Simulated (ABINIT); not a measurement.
# Beyond one shot: AlP (P6_3mc), part 2 of 4

Wanted: G0W0 and self-consistent gaps of AlP (P6_3mc), with the cost of the cycles.

ABINIT 10.8.3; LDA and many-body steps on it, plane waves. Known limits of the many-body steps: not at the basis limit; coarse k mesh.

So far. Step 4 (G0W0): The gap on the mesh goes from 2.10 eV to 2.85 eV, a correction of +0.75 eV. Step 5 (Self-consistent COHSEX, cycle 1): Against G0W0 in ABINIT (3×3×2 mesh, 55 bands, screening to 87.1 eV, Godby-Needs plasmon pole), the gap moves by +0.650 eV.

## (6) Screening, 3×3×2 mesh, 55 bands, screening to 87.1 eV

This step: RPA screening on LDA, plane waves, norm-conserving pseudopotentials.

File run.abi:

```
acell 3*1.0 Angstrom
rprim 
  3.863482788917 0.000000000021 0.000000000000
  -1.931741394477 3.345874242275 0.000000000000
  0.000000000000 0.000000000000 6.341443150000
ntypat 2
znucl 13 15
natom 4
typat 1 1 2 2
xred 
  0.333333333333 0.666666666667 0.000069000000
  0.666666666667 0.333333333333 0.500069000000
  0.333333333333 0.666666666667 0.374931000000
  0.666666666667 0.333333333333 0.874931000000
pp_dirpath "pseudos"
pseudos "Al.upf, P.upf"
ecut 18
ngkpt 3 3 2
nshiftk 1
shiftk 0 0 0
kptopt 1
chksymbreak 0
istwfk *1
occopt 1
irdwfk 1
optdriver 3
nband 55
ecuteps 3.2
inclvkb 2
awtr 1
symchi 1
gwcalctyp 27
nfreqre 1
nfreqim 0
mbpt_sciss 1.459 eV
nqptdm 1
qptdm 
  0 0 0
indata_prefix "in"
outdata_prefix "out"
tmpdata_prefix "tmp"
```

Launch:

```sh
$ OMP_NUM_THREADS=1 mpirun -n 4 abinit run.abi > log
```

The log of the run:

```text
.Version 10.8.3 of ABINIT. v10.8.2 released Aug 2026.

 Symmetries : space group P6_3 m c (#186); Bravais hP (primitive hexag.)
[... echo of the input left out ...]
== DATASET  1 ==================================================================
-   mpi_nproc: 4, omp_nthreads: 1 (-1 if OMP is not activated)

--- !DatasetInfo
iteration_state: {dtset: 1, }
dimensions: {natom: 4, nkpt: 6, mband: 55, nsppol: 1, nspinor: 1, nspden: 1, mpw: 2040, }
cutoff_energies: {ecut:  18.0, pawecutdg:  -1.0, }
electrons: {nelect:   1.60000000E+01, charge:   0.00000000E+00, occopt:   1.00000000E+00, tsmear:   1.00000000E-02, }

 SCREENING: Calculation of the susceptibility and dielectric matrices

 Based on a program developped by R.W. Godby, V. Olevano, G. Onida, and L. Reining.
 Incorporated in ABINIT by V. Olevano, G.-M. Rignanese, and M. Torrent.
.Using double precision arithmetic ; gwpc =  8

[... cell and pseudopotentials left out ...]
--------------------------------------------------------------------------------

 ==== K-mesh for the wavefunctions ====
 Number of points in the irreducible wedge :     6
[... list of points left out ...]
 Together with 12 symmetry operations and time-reversal symmetry
 yields    18 points in the full Brillouin Zone.

 ==== Q-mesh for the screening function ====
 Number of points in the irreducible wedge :     6
[... list of points left out ...]
 Together with 12 symmetry operations and time-reversal symmetry
 yields    18 points in the full Brillouin Zone.

 setmesh: FFT mesh size selected  =    18x   18x   32
          total number of points  =        10368

 vcoul_init : cutoff-mode = AUXILIARY_FUNCTION
 q-points for optical limit:   1
     1)      0.000010    0.000020    0.000030

 Dielectric matrix will be calculated only for some
 selected q points provided by the user through the input variables
 nqptdm and qptdm

- screening: taking advantage of time-reversal symmetry
- Maximum band index for partially occupied states nbvw = 8
- Remaining bands to be divided among processors   nbcw = 47
- Number of bands treated by each node ~11

 rdqps: reading QP wavefunctions of the previous step
        looking for file in_QPS
 file not found, 1st iteration initialized with KS eigenelements

 screening : performing a first self-consistency
 update of the energies in W by a scissor operator
 applying a scissor operator of [eV] :   1.459

 Number of electrons calculated from density =   16.0000; Expected =   16.0000
 average of density, n =  0.028923
 r_s =    2.0209
 omega_plasma =   16.4051 [eV]

 calculating chi0 at frequencies [eV] :
  1    0.000000E+00    0.000000E+00

--------------------------------------------------------------------------------
  q-point number  1        q = ( 0.000000, 0.000000, 0.000000) [r.l.u.]
--------------------------------------------------------------------------------
[... chi0 elements left out ...]
 For q-point:  0.000010 0.000020 0.000030
  dielectric constant =   9.2602
  dielectric constant without local fields =  10.3774

  Average fulfillment of the sum rule on Im[epsilon] for q-point    1 :     74.24  [%]
[... wings left out ...]
== END DATASET(S) ==============================================================
================================================================================

 -outvars: echo values of variables after computation  --------
           etotal      0.0000000000E+00
            nband          55
             nkpt           6
          spgroup         186
 [... the other variables as echoed above ...]

 Calculation completed.
```

The job ended after 3.9 s (4 MPI ranks of Intel Xeon Platinum 8259CL at 2.50GHz (Skylake/Cascade Lake), shared host; peak memory 0.37 GiB; 15 s of CPU time).

This step gave:

```yaml
eps_infinity_with_local_fields_on_this_mesh_along_the_program_s_q_direction: 9.260
the_same_without_local_fields: 10.38
plasma_frequency: 16.41 eV
plane_waves_in_the_screening_matrix: 135
```

This screening uses the functional's bands under a rigid shift, the mean opening of the cycle before.

## (7) Screening, 3×3×2 mesh, 55 bands, screening to 87.1 eV

This step: RPA screening on LDA from quasiparticle energies and orbitals, plane waves, norm-conserving pseudopotentials.

run.abi, as its differences from that of step 6:

```diff
@@ -34,6 +34,10 @@
 nfreqim 0
-mbpt_sciss 1.459 eV
-nqptdm 1
+irdqps 1
+nqptdm 5
 qptdm 
-  0 0 0
+  0.3333333333 0.0000000000 0.0000000000
+  0.3333333333 0.3333333333 0.0000000000
+  0.0000000000 0.0000000000 0.5000000000
+  0.3333333333 0.0000000000 0.5000000000
+  0.3333333333 0.3333333333 0.5000000000
 indata_prefix "in"
```

File mrgscr.stdin:

```
2
merged
q0_SCR
out_SCR
1
```

Launch:

```sh
$ OMP_NUM_THREADS=1 mpirun -n 4 abinit run.abi > log; mrgscr < mrgscr.stdin
```

The log of the run:

```text
.Version 10.8.3 of ABINIT. v10.8.2 released Aug 2026.

 Symmetries : space group P6_3 m c (#186); Bravais hP (primitive hexag.)
[... echo of the input left out ...]
== DATASET  1 ==================================================================
-   mpi_nproc: 4, omp_nthreads: 1 (-1 if OMP is not activated)

--- !DatasetInfo
iteration_state: {dtset: 1, }
dimensions: {natom: 4, nkpt: 6, mband: 55, nsppol: 1, nspinor: 1, nspden: 1, mpw: 2040, }
cutoff_energies: {ecut:  18.0, pawecutdg:  -1.0, }
[...]
q-point number  1        q = ( 0.333333, 0.000000, 0.000000) [r.l.u.]
--------------------------------------------------------------------------------
[... chi0 elements left out ...]
  Average fulfillment of the sum rule on Im[epsilon] for q-point    2 :     85.42  [%]

--------------------------------------------------------------------------------
  q-point number  2        q = ( 0.333333, 0.333333, 0.000000) [r.l.u.]
--------------------------------------------------------------------------------
[... chi0 elements left out ...]
  Average fulfillment of the sum rule on Im[epsilon] for q-point    3 :     81.61  [%]

 [... 3 further q-points ...]
```

Run time: 4.1 s. Hardware: 4 MPI ranks; peak memory 0.36 GiB.

Numbers from this step:

```yaml
plasma_frequency: 16.41 eV
plane_waves_in_the_screening_matrix: 135
```

This screening reads the quasiparticle levels of the cycle before.

## (8) Self-consistent COHSEX, cycle 2

The corrected levels of the last cycle go back in.

This step: self-consistent COHSEX on LDA, plane waves, norm-conserving pseudopotentials.

run.abi, as its differences from that of step 7:

```diff
@@ -25,14 +25,10 @@
 irdwfk 1
-optdriver 3
+optdriver 4
 nband 55
-ecuteps 3.2
-inclvkb 2
-awtr 1
-symchi 1
 gwcalctyp 27
-nfreqre 1
-nfreqim 0
-irdqps 1
-nqptdm 5
-qptdm 
+ecutsigx 18
+symsigma 0
+nkptgw 6
+kptgw 
+  0.0000000000 0.0000000000 0.0000000000
   0.3333333333 0.0000000000 0.0000000000
@@ -42,2 +38,13 @@
   0.3333333333 0.3333333333 0.5000000000
+bdgw 
+  1 22
+  1 22
+  1 22
+  1 22
+  1 22
+  1 22
+ecuteps 3.2
+irdscr 1
+irdqps 1
+rhoqpmix 0.3
 indata_prefix "in"
```

Launch:

```sh
$ OMP_NUM_THREADS=1 mpirun -n 4 abinit run.abi > log
```

The log of the run:

```text
.Version 10.8.3 of ABINIT. v10.8.2 released Aug 2026.

 Symmetries : space group P6_3 m c (#186); Bravais hP (primitive hexag.)
[... echo of the input left out ...]
== DATASET  1 ==================================================================
-   mpi_nproc: 4, omp_nthreads: 1 (-1 if OMP is not activated)

--- !DatasetInfo
iteration_state: {dtset: 1, }
dimensions: {natom: 4, nkpt: 6, mband: 55, nsppol: 1, nspinor: 1, nspden: 1, mpw: 2040, }
cutoff_energies: {ecut:  18.0, pawecutdg:  -1.0, }
[...]
.  kptgw no:  4; Maximum DeltaE = (   0.461   0.000) for band index: 20
.  kptgw no:  5; Maximum DeltaE = (   0.483  -0.000) for band index: 22
.  kptgw no:  6; Maximum DeltaE = (   0.506  -0.000) for band index: 21

== END DATASET(S) ==============================================================
================================================================================

 -outvars: echo values of variables after computation  --------
           etotal      0.0000000000E+00
            nband          55
             nkpt           6
          spgroup         186
 [... the other variables as echoed above ...]

 Calculation completed.
```

Elapsed: 16 s, on 4 MPI ranks; peak memory 0.69 GiB; 62 s of CPU time.

Numbers from this step:

* quasiparticle gap on the mesh: 3.828 eV
* gap of the density functional on the mesh: 2.102 eV
* k of the valence top: 0, 0, 0
* k of the conduction bottom: 0.3333, 0.3333, 0
* least direct quasiparticle gap on the computed points: 3.990 eV

Against the cycle before, the gap moves by +0.329 eV.

## (9) Screening, 3×3×2 mesh, 55 bands, screening to 87.1 eV

This step: RPA screening on LDA, plane waves, norm-conserving pseudopotentials.

File run.abi:

```
acell 3*1.0 Angstrom
rprim 
  3.863482788917 0.000000000021 0.000000000000
  -1.931741394477 3.345874242275 0.000000000000
  0.000000000000 0.000000000000 6.341443150000
ntypat 2
znucl 13 15
natom 4
typat 1 1 2 2
xred 
  0.333333333333 0.666666666667 0.000069000000
  0.666666666667 0.333333333333 0.500069000000
  0.333333333333 0.666666666667 0.374931000000
  0.666666666667 0.333333333333 0.874931000000
pp_dirpath "pseudos"
pseudos "Al.upf, P.upf"
ecut 18
ngkpt 3 3 2
nshiftk 1
shiftk 0 0 0
kptopt 1
chksymbreak 0
istwfk *1
occopt 1
irdwfk 1
optdriver 3
nband 55
ecuteps 3.2
inclvkb 2
awtr 1
symchi 1
gwcalctyp 27
nfreqre 1
nfreqim 0
mbpt_sciss 1.799 eV
nqptdm 1
qptdm 
  0 0 0
indata_prefix "in"
outdata_prefix "out"
tmpdata_prefix "tmp"
```

The log of the run:

```text
.Version 10.8.3 of ABINIT. v10.8.2 released Aug 2026.

 Symmetries : space group P6_3 m c (#186); Bravais hP (primitive hexag.)
[... echo of the input left out ...]
== DATASET  1 ==================================================================
-   mpi_nproc: 4, omp_nthreads: 1 (-1 if OMP is not activated)

--- !DatasetInfo
iteration_state: {dtset: 1, }
dimensions: {natom: 4, nkpt: 6, mband: 55, nsppol: 1, nspinor: 1, nspden: 1, mpw: 2040, }
cutoff_energies: {ecut:  18.0, pawecutdg:  -1.0, }
[...]
[... chi0 elements left out ...]
 For q-point:  0.000010 0.000020 0.000030
  dielectric constant =   8.8308
  dielectric constant without local fields =   9.8576

  Average fulfillment of the sum rule on Im[epsilon] for q-point    1 :     75.88  [%]
[... wings left out ...]
== END DATASET(S) ==============================================================
================================================================================

 -outvars: echo values of variables after computation  --------
           etotal      0.0000000000E+00
            nband          55
             nkpt           6
          spgroup         186
 [... the other variables as echoed above ...]

 Calculation completed.
```

It took 4.2 s on 4 MPI ranks; peak memory 0.38 GiB.

Numbers from this step:

```
ε∞ with local fields, on this mesh, along the program's q direction : 8.831
the same without local fields                                       : 9.858
plasma frequency                                                    : 16.41 eV
plane waves in the screening matrix                                 : 135
```

This screening uses the functional's bands under a rigid shift, the mean opening of the cycle before.

## (10) Screening, 3×3×2 mesh, 55 bands, screening to 87.1 eV

This step: RPA screening on LDA from quasiparticle energies and orbitals, plane waves, norm-conserving pseudopotentials.

run.abi, as its differences from that of step 9:

```diff
@@ -34,6 +34,10 @@
 nfreqim 0
-mbpt_sciss 1.799 eV
-nqptdm 1
+irdqps 1
+nqptdm 5
 qptdm 
-  0 0 0
+  0.3333333333 0.0000000000 0.0000000000
+  0.3333333333 0.3333333333 0.0000000000
+  0.0000000000 0.0000000000 0.5000000000
+  0.3333333333 0.0000000000 0.5000000000
+  0.3333333333 0.3333333333 0.5000000000
 indata_prefix "in"
```

mrgscr.stdin is that of step 7.

Launch:

```sh
$ OMP_NUM_THREADS=1 mpirun -n 4 abinit run.abi > log; mrgscr < mrgscr.stdin
```

The log of the run:

```text
.Version 10.8.3 of ABINIT. v10.8.2 released Aug 2026.

 Symmetries : space group P6_3 m c (#186); Bravais hP (primitive hexag.)
[... echo of the input left out ...]
== DATASET  1 ==================================================================
-   mpi_nproc: 4, omp_nthreads: 1 (-1 if OMP is not activated)

--- !DatasetInfo
iteration_state: {dtset: 1, }
dimensions: {natom: 4, nkpt: 6, mband: 55, nsppol: 1, nspinor: 1, nspden: 1, mpw: 2040, }
cutoff_energies: {ecut:  18.0, pawecutdg:  -1.0, }
[...]
q-point number  1        q = ( 0.333333, 0.000000, 0.000000) [r.l.u.]
--------------------------------------------------------------------------------
[... chi0 elements left out ...]
  Average fulfillment of the sum rule on Im[epsilon] for q-point    2 :     87.01  [%]

--------------------------------------------------------------------------------
  q-point number  2        q = ( 0.333333, 0.333333, 0.000000) [r.l.u.]
--------------------------------------------------------------------------------
[... chi0 elements left out ...]
  Average fulfillment of the sum rule on Im[epsilon] for q-point    3 :     82.79  [%]

 [... 3 further q-points ...]
```

Wall time 4 s (4 MPI ranks); peak memory 0.38 GiB; 15 s of CPU time.

Numbers from this step:

| Item | Value |
| --- | --- |
| plasma frequency | 16.41 eV |
| plane waves in the screening matrix | 135 |

This screening reads the quasiparticle levels of the cycle before.

## (11) Self-consistent COHSEX, cycle 3

This step: self-consistent COHSEX on LDA, plane waves, norm-conserving pseudopotentials.

run.abi, as its differences from that of step 10:

```diff
@@ -25,14 +25,10 @@
 irdwfk 1
-optdriver 3
+optdriver 4
 nband 55
-ecuteps 3.2
-inclvkb 2
-awtr 1
-symchi 1
 gwcalctyp 27
-nfreqre 1
-nfreqim 0
-irdqps 1
-nqptdm 5
-qptdm 
+ecutsigx 18
+symsigma 0
+nkptgw 6
+kptgw 
+  0.0000000000 0.0000000000 0.0000000000
   0.3333333333 0.0000000000 0.0000000000
@@ -42,2 +38,13 @@
   0.3333333333 0.3333333333 0.5000000000
+bdgw 
+  1 22
+  1 22
+  1 22
+  1 22
+  1 22
+  1 22
+ecuteps 3.2
+irdscr 1
+irdqps 1
+rhoqpmix 0.3
 indata_prefix "in"
```

Launch:

```sh
$ OMP_NUM_THREADS=1 mpirun -n 4 abinit run.abi > log
```

The log of the run:

```text
.Version 10.8.3 of ABINIT. v10.8.2 released Aug 2026.

 Symmetries : space group P6_3 m c (#186); Bravais hP (primitive hexag.)
[... echo of the input left out ...]
== DATASET  1 ==================================================================
-   mpi_nproc: 4, omp_nthreads: 1 (-1 if OMP is not activated)

--- !DatasetInfo
iteration_state: {dtset: 1, }
dimensions: {natom: 4, nkpt: 6, mband: 55, nsppol: 1, nspinor: 1, nspden: 1, mpw: 2040, }
cutoff_energies: {ecut:  18.0, pawecutdg:  -1.0, }
[...]
.  kptgw no:  4; Maximum DeltaE = (   0.103  -0.000) for band index: 20
.  kptgw no:  5; Maximum DeltaE = (   0.106  -0.000) for band index: 16
.  kptgw no:  6; Maximum DeltaE = (   0.121  -0.000) for band index: 21

== END DATASET(S) ==============================================================
================================================================================

 -outvars: echo values of variables after computation  --------
           etotal      0.0000000000E+00
            nband          55
             nkpt           6
          spgroup         186
 [... the other variables as echoed above ...]

 Calculation completed.
```

The job ended after 16 s (4 MPI ranks; peak memory 0.69 GiB).

This step gave:

- quasiparticle gap on the mesh: 3.862 eV
- gap of the density functional on the mesh: 2.102 eV
- k of the valence top: 0, 0, 0
- k of the conduction bottom: 0.3333, 0.3333, 0
- least direct quasiparticle gap on the computed points: 4.041 eV

Against the cycle before, the gap moves by +0.034 eV.

## (12) Screening, 3×3×2 mesh, 55 bands, screening to 87.1 eV

This step: RPA screening on LDA, plane waves, norm-conserving pseudopotentials.

File run.abi:

```
acell 3*1.0 Angstrom
rprim 
  3.863482788917 0.000000000021 0.000000000000
  -1.931741394477 3.345874242275 0.000000000000
  0.000000000000 0.000000000000 6.341443150000
ntypat 2
znucl 13 15
natom 4
typat 1 1 2 2
xred 
  0.333333333333 0.666666666667 0.000069000000
  0.666666666667 0.333333333333 0.500069000000
  0.333333333333 0.666666666667 0.374931000000
  0.666666666667 0.333333333333 0.874931000000
pp_dirpath "pseudos"
pseudos "Al.upf, P.upf"
ecut 18
ngkpt 3 3 2
nshiftk 1
shiftk 0 0 0
kptopt 1
chksymbreak 0
istwfk *1
occopt 1
irdwfk 1
optdriver 3
nband 55
ecuteps 3.2
inclvkb 2
awtr 1
symchi 1
gwcalctyp 27
nfreqre 1
nfreqim 0
mbpt_sciss 1.853 eV
nqptdm 1
qptdm 
  0 0 0
indata_prefix "in"
outdata_prefix "out"
tmpdata_prefix "tmp"
```

The log of the run:

```text
.Version 10.8.3 of ABINIT. v10.8.2 released Aug 2026.

 Symmetries : space group P6_3 m c (#186); Bravais hP (primitive hexag.)
[... echo of the input left out ...]
== DATASET  1 ==================================================================
-   mpi_nproc: 4, omp_nthreads: 1 (-1 if OMP is not activated)

--- !DatasetInfo
iteration_state: {dtset: 1, }
dimensions: {natom: 4, nkpt: 6, mband: 55, nsppol: 1, nspinor: 1, nspden: 1, mpw: 2040, }
cutoff_energies: {ecut:  18.0, pawecutdg:  -1.0, }
[...]
[... chi0 elements left out ...]
 For q-point:  0.000010 0.000020 0.000030
  dielectric constant =   8.7669
  dielectric constant without local fields =   9.7805

  Average fulfillment of the sum rule on Im[epsilon] for q-point    1 :     76.14  [%]
[... wings left out ...]
== END DATASET(S) ==============================================================
================================================================================

 -outvars: echo values of variables after computation  --------
           etotal      0.0000000000E+00
            nband          55
             nkpt           6
          spgroup         186
 [... the other variables as echoed above ...]

 Calculation completed.
```

Elapsed: 4 s, on 4 MPI ranks; peak memory 0.37 GiB; 15 s of CPU time.

Numbers from this step:

| Quantity | Value |
| --- | --- |
| ε∞ with local fields, on this mesh, along the program's q direction | 8.767 |
| the same without local fields | 9.780 |
| plasma frequency | 16.41 eV |
| plane waves in the screening matrix | 135 |

This screening uses the functional's bands under a rigid shift, the mean opening of the cycle before.

## (13) Screening, 3×3×2 mesh, 55 bands, screening to 87.1 eV

This step: RPA screening on LDA from quasiparticle energies and orbitals, plane waves, norm-conserving pseudopotentials.

run.abi, as its differences from that of step 12:

```diff
@@ -34,6 +34,10 @@
 nfreqim 0
-mbpt_sciss 1.853 eV
-nqptdm 1
+irdqps 1
+nqptdm 5
 qptdm 
-  0 0 0
+  0.3333333333 0.0000000000 0.0000000000
+  0.3333333333 0.3333333333 0.0000000000
+  0.0000000000 0.0000000000 0.5000000000
+  0.3333333333 0.0000000000 0.5000000000
+  0.3333333333 0.3333333333 0.5000000000
 indata_prefix "in"
```

mrgscr.stdin is that of step 10.

Launch:

```sh
$ OMP_NUM_THREADS=1 mpirun -n 4 abinit run.abi > log; mrgscr < mrgscr.stdin
```

The log of the run:

```text
.Version 10.8.3 of ABINIT. v10.8.2 released Aug 2026.

 Symmetries : space group P6_3 m c (#186); Bravais hP (primitive hexag.)
[... echo of the input left out ...]
== DATASET  1 ==================================================================
-   mpi_nproc: 4, omp_nthreads: 1 (-1 if OMP is not activated)

--- !DatasetInfo
iteration_state: {dtset: 1, }
dimensions: {natom: 4, nkpt: 6, mband: 55, nsppol: 1, nspinor: 1, nspden: 1, mpw: 2040, }
cutoff_energies: {ecut:  18.0, pawecutdg:  -1.0, }
[...]
q-point number  1        q = ( 0.333333, 0.000000, 0.000000) [r.l.u.]
--------------------------------------------------------------------------------
[... chi0 elements left out ...]
  Average fulfillment of the sum rule on Im[epsilon] for q-point    2 :     87.36  [%]

--------------------------------------------------------------------------------
  q-point number  2        q = ( 0.333333, 0.333333, 0.000000) [r.l.u.]
--------------------------------------------------------------------------------
[... chi0 elements left out ...]
  Average fulfillment of the sum rule on Im[epsilon] for q-point    3 :     83.05  [%]

 [... 3 further q-points ...]
```

It took 4.2 s on 4 MPI ranks; peak memory 0.36 GiB; 16 s of CPU time.

Numbers from this step:

```
plasma frequency                    : 16.41 eV
plane waves in the screening matrix : 135
```

This screening reads the quasiparticle levels of the cycle before.

(Continued in part 3 of 4.)

[Paths, hosts, dates, memory and timing lines, banners, echoed tables and standing remarks are left out of the program output.]

[Logs are printed without paths, hosts, clocks, repeated set-up lines and the standing remarks that a program may print on its own settings, such as how far it seeks lower states.]

[Runs of the session that timed out or met a known fault of the program may be left out.]

[Hosts, paths, dates, database ids (printed as entryN), source tags and the programs' standing remarks are cut or masked in the printed files.]

[G0W0 gaps are taken among the corrected bands and points alone; a level outside them can change the order at an edge.]

[Where the unnamed code stands beside ABINIT at settings called matched, ABINIT's density can come from a denser mesh and the files from another edition; pairs whose starting gaps differed by over 0.03 eV were left out, so agreement reads better than it is.]
